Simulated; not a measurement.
## Glassy nearly rigid 77ZrO2-23SiO2 (mol %) at 1800 K (90 atoms): a reference run and its variants

Density of this cell: 4.39 g/cm³. The cell holds 90 atoms: 23 Zr, 7 Si and 60 O. Cell: a = 10.716 Å, b = 10.716 Å, c = 10.716 Å, α = 90.0°, β = 90.0°, γ = 90.0°. 90 atoms (23 Zr, 7 Si, 60 O) placed at random at 4.39 g/cm³, melted at 4000 K for 10 ps at fixed volume with the Morse and Coulomb pair potential with partial charges (Pedone, Malavasi, Menziani, Cormack and Segre, J. Phys. Chem. B 110, 11780 (2006)). Snapshot at the end of a hold of 10 ps at 1800 K and fixed volume.

Geometry: as built.

Reference run: Kohn-Sham DFT, PBE, PAW (set soft_2), plane waves, cutoff 420 eV, Γ point, gaussian smearing of 0.05 eV.

| Item | Value |
| --- | --- |
| r.m.s. force component | 1.891 eV/Å |
| pressure | -1.812 GPa |
| gap (highest filled to lowest empty level) | 2.666 eV |
| SCF cycles | 11 |
| time | 8.1 s on 4 threads of AMD EPYC 9R45, shared host |

Q: Estimate how much each variant changes the results, and its time and memory.
- cutoff 500 eV
- functional PBEsol
- functional r2SCAN (500 eV)
- functional revPBE
- k-mesh 2×2×2
- accuracy low

Differences are against the plane-wave reference (Kohn-Sham DFT, PBE, PAW (set soft_2), plane waves), whose r.m.s. force component is 1.89 eV/Å. Energies are set beside the reference only for runs with its functional, potentials and electron count. The program adds a Pulay correction for the finite basis to its stress, so pressure follows the cutoff otherwise than in a code without one. Times are for 4 threads of AMD EPYC 9R45, shared host. The reference's time includes grids, which some other runs skip.

| run | Δ force, r.m.s. (meV/Å) | share of r.m.s. force (%) | Δ energy (meV/atom) | Δ pressure (GPa) | Δ gap (eV) | cycles | time | host memory (GiB) |
| --- | --- | --- | --- | --- | --- | --- | --- | --- |
| reference | - | - | - | - | - | 11 | 8.1 s | 1.8 |
| cutoff 500 eV | 1.55 | 0.0818 | -3.96 | 0.0068 | 4.0e-4 | 11 | 9.6 s | 2.2 |
| functional PBEsol | 66.3 | 3.51 | - | -4.58 | -0.0288 | 12 | 8.1 s | 1.8 |
| functional r2SCAN (500 eV) | 126 | 6.68 | - | -3.70 | 0.411 | 11 | 17 s | 3.5 |
| functional revPBE | 34.1 | 1.80 | - | 2.56 | 0.0219 | 11 | 7 s | 1.8 |
| k-mesh 2×2×2 | 13.1 | 0.693 | -1.56 | 0.002 | -0.102 | 11 | 62 s | 6.1 |
| accuracy low | 0.001 | 0 | 0 | 0 | 0 | 11 | 6.8 s | 1.8 |

Accuracy low had no effect here: forces stay within 0.002 meV/Å and the energy within 0.002 meV/atom. Among the changes of functional, dispersion, potentials or spin set against this reference, functional r2SCAN (500 eV) moves the forces most, by 126 meV/Å r.m.s. (6.7 %). Among numerical settings that move the forces the force difference runs from 1.5 meV/Å (cutoff 500 eV) to 13 meV/Å (k-mesh 2×2×2). 

[Hosts, paths, dates, database ids (printed as entryN), source tags and the programs' standing remarks are cut or masked in the printed files.]
